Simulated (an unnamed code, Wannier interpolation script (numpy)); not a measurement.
**YRh: cost and accuracy of the Hall conductivities**

Cheaper and tighter settings are run for YRh. Which results move, and what do they cost?

Program: the unnamed code. Level of theory: LDA, plane waves, spinors with spin–orbit coupling; Wannier interpolation. Results are calculated unless marked as measured.

## 1. The starting structure

It takes space group Pm-3m (No. 221, cubic). Conventional cell: a = 3.407 Å, b = 3.407 Å, c = 3.407 Å, α = 90.00°, β = 90.00°, γ = 90.00°. Nearest to Y lie 8 Rh at 2.95 Å. Rh has 8 Y at 2.95 Å nearest. Farther neighbours are not listed.

The cell is taken from the Crystallography Open Database. 

## 2. Self-consistent run, the unnamed code

Without spin–orbit coupling the spin Hall conductivity of a non-magnetic crystal vanishes, so the run uses two-component states. It also sets the energy scale for the windows of the Wannier step. A path through the zone is solved too, as a test for the model.

The input, input.yaml:

```yaml
crystal:
  lattice:
    - [3.407, 0.0, 0.0]
    - [0.0, 3.407, 0.0]
    - [0.0, 0.0, 3.407]
  atoms:
    - { symbol: "Y", position: [0.5, 0.5, 0.5] }
    - { symbol: Rh, position: [0.0, 0.0, 0.0] }
kpoints:
  mp_grid: { grid: [5, 5, 5] }
  band_path:
    path:
      - [0.0, 0.0, 0.0]
      - [0.0, 0.5, 0.0]
      - [0.5, 0.5, 0.0]
      - [0.0, 0.0, 0.0]
      - [0.5, 0.5, 0.5]
      - [0.0, 0.5, 0.0]
    npoints: 15
scf:
  occupations: { method: fermi_dirac, width: 0.05 }
  n_extra_bands: 26
  max_iter: 120
hamiltonian:
  xc: lda
magnetization:
  noncollinear: true
  spin_orbit: true
output:
  write_bands: true
  eigenvalues: true
checkpoint:
  write: ck
```

The run is started by

```console
> dft run input.yaml --threads 4 --pin off --max-ram 9216MiB --backend cpu --events-out ev --progress --plain --runs-dir out
```

Numbers of over 12 decimals in the logs are rounded to 6 here.

What it wrote:

```text
scf.n_extra_bands = 26 over 28 filled bands (N_el = 28.0): the run solves 54 bands
Engine: dft, x86_64-unknown-linux-gnu
Pseudopotentials: kind: paw_fr
Pseudopotential: Y, paw_fr, valence charge 11, recommended cutoff 420 eV (normal), Y.paw#standard-fr
Pseudopotential: Rh, paw_fr, valence charge 17, recommended cutoff 420 eV (normal), Rh.paw#standard-fr
Functional definition: SPW92
[...]
k-point 0: bands = [... 24 lower, 13.6048, 13.6048, 13.8292, 13.8292, 17.5350, 17.5350, 17.5350, 17.5350, ... 22 higher]
  k-point 1: bands = [... 24 lower, 13.6295, 13.6295, 13.8608, 13.8608, 16.9582, 16.9582, 17.6055, 17.6055, ... 22 higher]
  k-point 2: bands = [... 24 lower, 13.6144, 13.6144, 14.0228, 14.0228, 15.9057, 15.9057, 16.2838, 16.2838, ... 22 higher]
  k-point 9: bands = [... 24 lower, 13.7779, 13.7779, 14.0294, 14.0294, 15.5675, 15.5675, 15.6723, 15.6723, ... 22 higher]
[key lines of the parts left out:]
SCF converged after 12 iterations
Magnetization: |M| = 0.0000 μB,  M = (+0.0000, +0.0000, +0.0000) μB
Free energy (F): -10028.387989 eV
Fermi energy:    15.277326 eV
```

It took 2 s on 4 threads of AMD EPYC 9R45 (Zen 5), shared host; peak memory 0.57 GiB; 7.1 s of CPU time.

This step gave:

| Quantity | Value |
| --- | --- |
| Fermi energy | 15.28 eV |

The run, held to time reversal, converged; its Fermi energy lies at 15.28 eV on this program's zero.

## 3. The Wannier set

The dense sums are done on a tight-binding model made from this coarse mesh. The frozen window covers the Fermi energy, where the model has to be best; the outer window reaches high to give the trial orbitals states to project on.

Trial orbitals: Y 5s, Y 5p, Y 4d, Rh 5s, Rh 5p and Rh 4d (36 spinor functions). The windows are counted from the Fermi energy of the run before: outer to 34.0 eV above it, frozen to 2.0 eV.

input.yaml, the sections that differ from step 2:

```yaml
kpoints:
  mp_grid: { grid: [5, 5, 5] }
checkpoint:
  read: ck
output:
  wannier:
    kmesh: [3, 3, 3]
    projections:
      - { species: "Y", l: s, shell: 5 }
      - { species: "Y", l: p, shell: 5 }
      - { species: "Y", l: d, shell: 4 }
      - { species: Rh, l: s, shell: 5 }
      - { species: Rh, l: p, shell: 5 }
      - { species: Rh, l: d, shell: 4 }
    seedname: w
    disentanglement: { window: [9.28, 49.3], frozen_window: [9.28, 17.28] }
# crystal, scf, hamiltonian, magnetization: as in step 2
```

What it wrote:

```text
Y: the file doesn't list 5p, so it is added from the neutral free atom; the dataset's partial waves leave at most 1.2e-3 of an orbital's norm unspanned inside its sphere
Rh: the file doesn't list 5p, so it is added from the neutral free atom; the dataset's partial waves leave at most 1.1e-4 of an orbital's norm unspanned inside its sphere
[...]
Crystal: 2 atoms, lattice volume = 39.547 Å³
[...]
k-point 0: bands = [... 24 lower, 13.6047, 13.6047, 13.8291, 13.8291, 17.5350, 17.5350, 17.5350, 17.5350, ... 22 higher]
  k-point 1: bands = [... 24 lower, 13.6295, 13.6295, 13.8608, 13.8608, 16.9582, 16.9582, 17.6055, 17.6055, ... 22 higher]
  k-point 2: bands = [... 24 lower, 13.6143, 13.6143, 14.0227, 14.0227, 15.9057, 15.9057, 16.2838, 16.2838, ... 22 higher]
  k-point 9: bands = [... 24 lower, 13.7779, 13.7779, 14.0294, 14.0294, 15.5675, 15.5675, 15.6723, 15.6723, ... 22 higher]
[key lines of the parts left out:]
SCF converged after 3 iterations
Magnetization: |M| = 0.0000 μB,  M = (+0.0000, +0.0000, +0.0000) μB
Free energy (F): -10028.387989 eV
Fermi energy:    15.277311 eV
```

Elapsed: 1.7 s, on 4 threads; peak memory 0.56 GiB.

The run wrote the overlaps, projections and energies for the next step.

## 4. Berry-phase sums

Now the model is summed over the zone. Several meshes show the convergence; the finer ones use the symmetry of the state to skip equivalent points.

A script picks the subspace from the projections, lowers the spread by a short descent, and takes spin and orbital operators from the orthonormalised projections. Pairs of states closer than 0.02 eV are damped in the spin and orbital sums (the key broadening serves the optics alone). Meshes are rounded to multiples of the Wannier mesh, and the results are averaged over the point group, which imposes its zeros and equalities. The tops of the windows are set anew from the energies on the Wannier mesh. 

The input, berry.in:

```
seed = w
model = projections
fermi_energy = 15.27733
temperature = 300
threads = 4
electrons = 12
meshes = 24 24 24  48 48 48  75 75 75
reduce_mesh = true
outer_window = 9.28 48.52
frozen_window = 9.28 17.28
subspace_iterations = 15
spread_steps = 150
start = atomic
broadening = 0.2
bands_file = bands.tsv
path = 0 0 0  0 0.5 0  0.5 0.5 0  0 0 0  0.5 0.5 0.5  0 0.5 0
check_window = 1.5
```

The run is started by

```console
> python berry.py berry.in
```

What it wrote:

```text
Wannier interpolation of Berry-phase quantities

 bands 84, functions 36, k-points 27 (3 3 3), neighbours 6
 states in the outer window: 64 to 66; frozen: 12 to 16
 subspace: Omega_I = 33.6175 A^2 after 15 iterations; least singular value of the projections 4.48e-02; spread descent 105 steps; share on the trial orbitals 0.9788
 total spread 39.8177 A^2
   n      centre (A)                     spread (A^2)
   1    1.7035    2.6821    1.7035     1.2662
   2    1.7035    0.7250    1.7035     1.2661
   3    1.7035    1.7035    0.7251     1.2661
   4    1.7035    1.7035    2.6819     1.2660
   5    2.6820    1.7035    1.7036     1.2661
   6    0.7250    1.7035    1.7035     1.2661
[...]
sums are averaged over 96 operations of the point group (48 with time reversal)
 Fermi level of the model for 12 electrons at 300 K: 15.2290 eV (-48 meV from the typed one)

 bands on the path within 1.5 eV of the Fermi level: miss against the run's own, r.m.s. 179.1 meV, largest 621 meV (646 levels)
 model ready after 3 s

 anomalous Hall conductivity at the Fermi level (S/cm)
   mesh            T = 0: yz          zx          xy    |  T: yz          zx          xy       seconds   points summed
   24   24   24          0.0         0.0         0.0  |         0.0         0.0         0.0       5.0     13824
   48   48   48          0.0         0.0         0.0  |         0.0         0.0         0.0       1.7      4455
   75   75   75          0.0         0.0         0.0  |         0.0         0.0         0.0       4.4     12285
 mesh 24 24 24: spin Hall z:xy x:yz y:zx     415.3     415.3     415.3; orbital    2689.5    2689.5    2689.5; Nernst   0.000   0.000   0.000
 mesh 48 48 48: spin Hall z:xy x:yz y:zx     420.6     420.6     420.6; orbital    2687.7    2687.7    2687.7; Nernst   0.000   0.000   0.000
 mesh 75 75 75: spin Hall z:xy x:yz y:zx     322.6     322.6     322.6; orbital    2478.7    2478.7    2478.7; Nernst   0.000   0.000   0.000
 largest part removed by the averaging on the shifted mesh 24 24 24 (noise of model and mesh): ahc 5, shc 92, ohc 644

 at the Fermi level, T = 300 K: states below 12.000, density of states 0.661 /eV a cell
[...]
plasma energies xx yy zz (eV):    4.283    4.283    4.283
[...]
spin Hall conductivity ((hbar/e) S/cm); rows current, columns field
   x         0.0        0.0        0.0
             0.0        0.0      322.6
             0.0     -322.6        0.0
   y         0.0        0.0     -322.6
             0.0        0.0        0.0
           322.6        0.0        0.0
   z         0.0      322.6        0.0
          -322.6        0.0        0.0
             0.0        0.0        0.0
 orbital (atom-centred) Hall conductivity ((hbar/e) S/cm); rows current, columns field
   x         0.0        0.0        0.0
             0.0        0.0     2478.7
             0.0    -2478.7        0.0
   y         0.0        0.0    -2478.7
             0.0        0.0        0.0
          2478.7        0.0        0.0
   z         0.0     2478.7        0.0
         -2478.7        0.0        0.0
             0.0        0.0        0.0
[...]
done after 14 s
```

The job ended after 14 s (4 threads; peak memory 0.23 GiB; 50 s of CPU time).

The model misses the run's bands near the Fermi energy by more than 50 meV r.m.s. or 400 meV, so its sums are not taken as properties.

Read from the output:

| Item | Value |
| --- | --- |
| least singular value of the projections | 0.04476 |
| miss along the path near the Fermi energy, r.m.s. | 0.1791 eV |
| miss along the path near the Fermi energy, largest | 0.6211 eV |

## 5. Self-consistent run, the unnamed code

The chain is run anew with the self-consistent mesh, the Wannier mesh and the top of the frozen window raised together, so their effects aren't told apart.

input.yaml, the sections that differ from step 3:

```yaml
kpoints:
  mp_grid: { grid: [6, 6, 6] }
  band_path:
    path:
      - [0.0, 0.0, 0.0]
      - [0.0, 0.5, 0.0]
      - [0.5, 0.5, 0.0]
      - [0.0, 0.0, 0.0]
      - [0.5, 0.5, 0.5]
      - [0.0, 0.5, 0.0]
    npoints: 15
output:
  write_bands: true
  eigenvalues: true
checkpoint:
  write: ck
# crystal, scf, hamiltonian, magnetization: as in step 3
```

The run is started by

```console
> dft run input.yaml --threads 4 --pin off --max-ram 9216MiB --backend cpu --events-out ev --progress --plain --runs-dir out
```

What it wrote:

```text
[...]
Crystal: 2 atoms, lattice volume = 39.547 Å³
Basis set: ecut = 420 eV, 751 PW (Γ)
Bands: 54, of which v1, the nominal top of the filled ones, is band 28 counted from 1 (27 counted from 0)
Symmetry: 48 space group operations + 48 with time reversal
[...]
k-points: 20 of 216
Projection manifold: j_resolved (fully-relativistic pseudo-atomic orbitals)
[...]
k-point 0: bands = [... 24 lower, 13.6078, 13.6078, 13.8321, 13.8321, 17.5578, 17.5578, 17.5578, 17.5578, ... 22 higher]
  k-point 1: bands = [... 24 lower, 13.6306, 13.6306, 13.8472, 13.8472, 17.1433, 17.1433, 17.6458, 17.6458, ... 22 higher]
  k-point 2: bands = [... 24 lower, 13.6200, 13.6200, 13.9720, 13.9720, 16.2429, 16.2429, 16.9068, 16.9068, ... 22 higher]
  k-point 19: bands = [... 24 lower, 14.3872, 14.3872, 14.3872, 14.3872, 14.7236, 14.7236, 14.7236, 14.7236, ... 22 higher]
[key lines of the parts left out:]
SCF converged after 9 iterations
Magnetization: |M| = 0.0000 μB,  M = (+0.0000, +0.0000, +0.0000) μB
Free energy (F): -10028.209596 eV
Fermi energy:    15.351312 eV
```

It took 2.1 s on 4 threads; peak memory 0.57 GiB.

This step gave:

| Property | Result |
| --- | --- |
| Fermi energy | 15.35 eV |

The run, held to time reversal, converged; its Fermi energy lies at 15.35 eV on this program's zero.

Against the run before, the free energy moves by 89 meV an atom.

## 6. Wannier functions

The Wannier step is made anew for this run.

Trial orbitals: Y 5s, Y 5p, Y 4d, Rh 5s, Rh 5p and Rh 4d (36 spinor functions). The windows are counted from the Fermi energy of the run before: outer to 34.0 eV above it, frozen to 3.0 eV.

input.yaml, the sections that differ from step 5:

```yaml
kpoints:
  mp_grid: { grid: [6, 6, 6] }
checkpoint:
  read: ck
output:
  wannier:
    kmesh: [4, 4, 4]
    projections:
      - { species: "Y", l: s, shell: 5 }
      - { species: "Y", l: p, shell: 5 }
      - { species: "Y", l: d, shell: 4 }
      - { species: Rh, l: s, shell: 5 }
      - { species: Rh, l: p, shell: 5 }
      - { species: Rh, l: d, shell: 4 }
    seedname: w
    disentanglement: { window: [9.28, 49.37], frozen_window: [9.28, 18.35] }
# crystal, scf, hamiltonian, magnetization: as in step 5
```

What it wrote:

```text
[...]
Crystal: 2 atoms, lattice volume = 39.547 Å³
Basis set: ecut = 420 eV, 751 PW (Γ)
Bands: 54, of which v1, the nominal top of the filled ones, is band 28 counted from 1 (27 counted from 0)
Symmetry: 48 space group operations + 48 with time reversal
[...]
k-points: 20 of 216
Projection manifold: j_resolved (fully-relativistic pseudo-atomic orbitals)
[...]
k-point 0: bands = [... 24 lower, 13.6078, 13.6078, 13.8321, 13.8321, 17.5578, 17.5578, 17.5578, 17.5578, ... 22 higher]
  k-point 1: bands = [... 24 lower, 13.6306, 13.6306, 13.8472, 13.8472, 17.1433, 17.1433, 17.6458, 17.6458, ... 22 higher]
  k-point 2: bands = [... 24 lower, 13.6200, 13.6200, 13.9720, 13.9720, 16.2429, 16.2429, 16.9068, 16.9068, ... 22 higher]
  k-point 19: bands = [... 24 lower, 14.3872, 14.3872, 14.3872, 14.3872, 14.7236, 14.7236, 14.7236, 14.7236, ... 22 higher]
[key lines of the parts left out:]
SCF converged after 3 iterations
Magnetization: |M| = 0.0000 μB,  M = (+0.0000, +0.0000, +0.0000) μB
Free energy (F): -10028.209596 eV
Fermi energy:    15.351318 eV
```

It took 5.1 s on 4 threads; peak memory 0.77 GiB.

The run warns that some states missed the solver's threshold; the test on the path below shows whether that reached the model.

The run wrote the overlaps, projections and energies for the next step.

## 7. Interpolation on dense meshes

The script again builds its own model from the overlaps and sums it.

The input, berry.in:

```
seed = w
model = projections
fermi_energy = 15.35131
temperature = 300
threads = 4
electrons = 12
meshes = 24 24 24  48 48 48  72 72 72
reduce_mesh = true
outer_window = 9.28 47.94
frozen_window = 9.28 18.35
subspace_iterations = 15
spread_steps = 150
start = atomic
l_leaves_out = 2 5  # p shells of the metals
broadening = 0.1
bands_file = bands.tsv
path = 0 0 0  0 0.5 0  0.5 0.5 0  0 0 0  0.5 0.5 0.5  0 0.5 0
check_window = 1.5
```

The run is started by

```console
> python berry.py berry.in
```

What it wrote:

```text
Wannier interpolation of Berry-phase quantities

 bands 86, functions 36, k-points 64 (4 4 4), neighbours 6
 states in the outer window: 60 to 68; frozen: 16 to 20
 subspace: Omega_I = 36.6988 A^2 after 15 iterations; least singular value of the projections 3.36e-02; spread descent 41 steps; share on the trial orbitals 0.9862
 total spread 58.6023 A^2
   n      centre (A)                     spread (A^2)
   1    1.7035    1.7035    1.7035     1.9858
   2    1.7035    1.7035    1.7035     1.9858
   3    1.7035    1.7035    1.7035     2.6106
   4    1.7035    1.7035    1.7035     2.6106
   5    1.7035    1.7035    1.7035     2.6118
   6    1.7035    1.7035    1.7035     2.6118
[...]
sums are averaged over 96 operations of the point group (48 with time reversal)
 Fermi level of the model for 12 electrons at 300 K: 15.3161 eV (-35 meV from the typed one)

 bands on the path within 1.5 eV of the Fermi level: miss against the run's own, r.m.s. 23.6 meV, largest 134 meV (654 levels)
 model ready after 4 s

 anomalous Hall conductivity at the Fermi level (S/cm)
   mesh            T = 0: yz          zx          xy    |  T: yz          zx          xy       seconds   points summed
   24   24   24          0.0         0.0         0.0  |         0.0         0.0         0.0       4.6     13824
   48   48   48          0.0         0.0         0.0  |         0.0         0.0         0.0       1.9      5376
   72   72   72          0.0         0.0         0.0  |         0.0         0.0         0.0       4.7     14080
 mesh 24 24 24: spin Hall z:xy x:yz y:zx    1240.3    1240.3    1240.3; orbital    1667.4    1667.4    1667.4; Nernst   0.000   0.000   0.000
 mesh 48 48 48: spin Hall z:xy x:yz y:zx    1533.4    1533.4    1533.4; orbital    1662.2    1662.2    1662.2; Nernst   0.000   0.000   0.000
 mesh 72 72 72: spin Hall z:xy x:yz y:zx    1257.9    1257.9    1257.9; orbital    1626.4    1626.4    1626.4; Nernst   0.000   0.000   0.000
 largest part removed by the averaging on the shifted mesh 24 24 24 (noise of model and mesh): ahc 0, shc 459, ohc 429

 at the Fermi level, T = 300 K: states below 12.000, density of states 0.976 /eV a cell
[...]
plasma energies xx yy zz (eV):    3.948    3.948    3.948
[...]
spin Hall conductivity ((hbar/e) S/cm); rows current, columns field
   x         0.0        0.0        0.0
             0.0        0.0     1257.9
             0.0    -1257.9        0.0
   y         0.0        0.0    -1257.9
             0.0        0.0        0.0
          1257.9        0.0        0.0
   z         0.0     1257.9        0.0
         -1257.9        0.0        0.0
             0.0        0.0        0.0
 orbital (atom-centred) Hall conductivity ((hbar/e) S/cm); rows current, columns field
   x         0.0        0.0        0.0
             0.0        0.0     1626.4
             0.0    -1626.4        0.0
   y         0.0        0.0    -1626.4
             0.0        0.0        0.0
          1626.4        0.0        0.0
   z         0.0     1626.4        0.0
         -1626.4        0.0        0.0
             0.0        0.0        0.0
[...]
done after 15 s
```

The job ended after 16 s (4 threads; peak memory 0.34 GiB).

Counting electrons on the dense mesh moves the Fermi energy by -35 meV from the typed one; the mesh and smearing of the self-consistent run and the miss of the model all enter. All sums of the script use the moved value.

The model follows the run's bands within 1.5 eV of the Fermi energy to 24 meV r.m.s. and 134 meV at worst, inside the 50 and 400 meV that were set as limits.

On the meshes from coarse to fine the spin Hall component z:xy at 300 K reads 1240, 1533 and 1258 (hbar/e) S/cm. The last step changes it by about 22 %, so the sum is not converged.

## 8. Self-consistent run, the unnamed code

The chain is run anew with the self-consistent mesh, the Wannier mesh and the top of the frozen window raised together, so their effects aren't told apart.

input.yaml, the sections that differ from step 6:

```yaml
kpoints:
  mp_grid: { grid: [8, 8, 8] }
  band_path:
    path:
      - [0.0, 0.0, 0.0]
      - [0.0, 0.5, 0.0]
      - [0.5, 0.5, 0.0]
      - [0.0, 0.0, 0.0]
      - [0.5, 0.5, 0.5]
      - [0.0, 0.5, 0.0]
    npoints: 15
output:
  write_bands: true
  eigenvalues: true
checkpoint:
  write: ck
# crystal, scf, hamiltonian, magnetization: as in step 6
```

The run is started by

```console
> dft run input.yaml --threads 4 --pin off --max-ram 9216MiB --backend cpu --events-out ev --progress --plain --runs-dir out
```

What it wrote:

```text
[...]
Crystal: 2 atoms, lattice volume = 39.547 Å³
Basis set: ecut = 420 eV, 751 PW (Γ)
Bands: 54, of which v1, the nominal top of the filled ones, is band 28 counted from 1 (27 counted from 0)
Symmetry: 48 space group operations + 48 with time reversal
[...]
k-points: 35 of 512
Projection manifold: j_resolved (fully-relativistic pseudo-atomic orbitals)
[...]
k-point 0: bands = [... 24 lower, 13.5872, 13.5872, 13.8117, 13.8117, 17.5456, 17.5456, 17.5456, 17.5456, ... 22 higher]
  k-point 1: bands = [... 24 lower, 13.6041, 13.6041, 13.8155, 13.8155, 17.3058, 17.3058, 17.6165, 17.6165, ... 22 higher]
  k-point 2: bands = [... 24 lower, 13.6087, 13.6087, 13.8775, 13.8775, 16.7011, 16.7011, 17.4735, 17.4735, ... 22 higher]
  k-point 34: bands = [... 24 lower, 14.3844, 14.3844, 14.3844, 14.3844, 14.6958, 14.6958, 14.6958, 14.6958, ... 22 higher]
[key lines of the parts left out:]
SCF converged after 9 iterations
Magnetization: |M| = 0.0000 μB,  M = (+0.0000, +0.0000, +0.0000) μB
Free energy (F): -10028.246959 eV
Fermi energy:    15.301718 eV
```

Run time: 2.5 s. Hardware: 4 threads; peak memory 0.6 GiB.

Read from the output:

```yaml
fermi_energy: 15.30 eV
```

The run, held to time reversal, converged; its Fermi energy lies at 15.30 eV on this program's zero.

Against the run before, the free energy moves by -19 meV an atom.

(Continued in part 2 of 2.)

[Logs and program files are shortened in this print: banners, set-up blocks, solver, clock and traceback lines can be left out without a mark of their own.]

[Logs are printed without paths, hosts, clocks, repeated set-up lines and the standing remarks that a program may print on its own settings, such as how far it seeks lower states.]

[Hosts, paths, dates, database ids (printed as entryN), source tags and the programs' standing remarks are cut or masked in the printed files.]

[Where a cell is said to come from a database of computed structures, the database is the Materials Project.]

[Lattice constants of own cells that a recipe calls measured were typed without a cited source.]
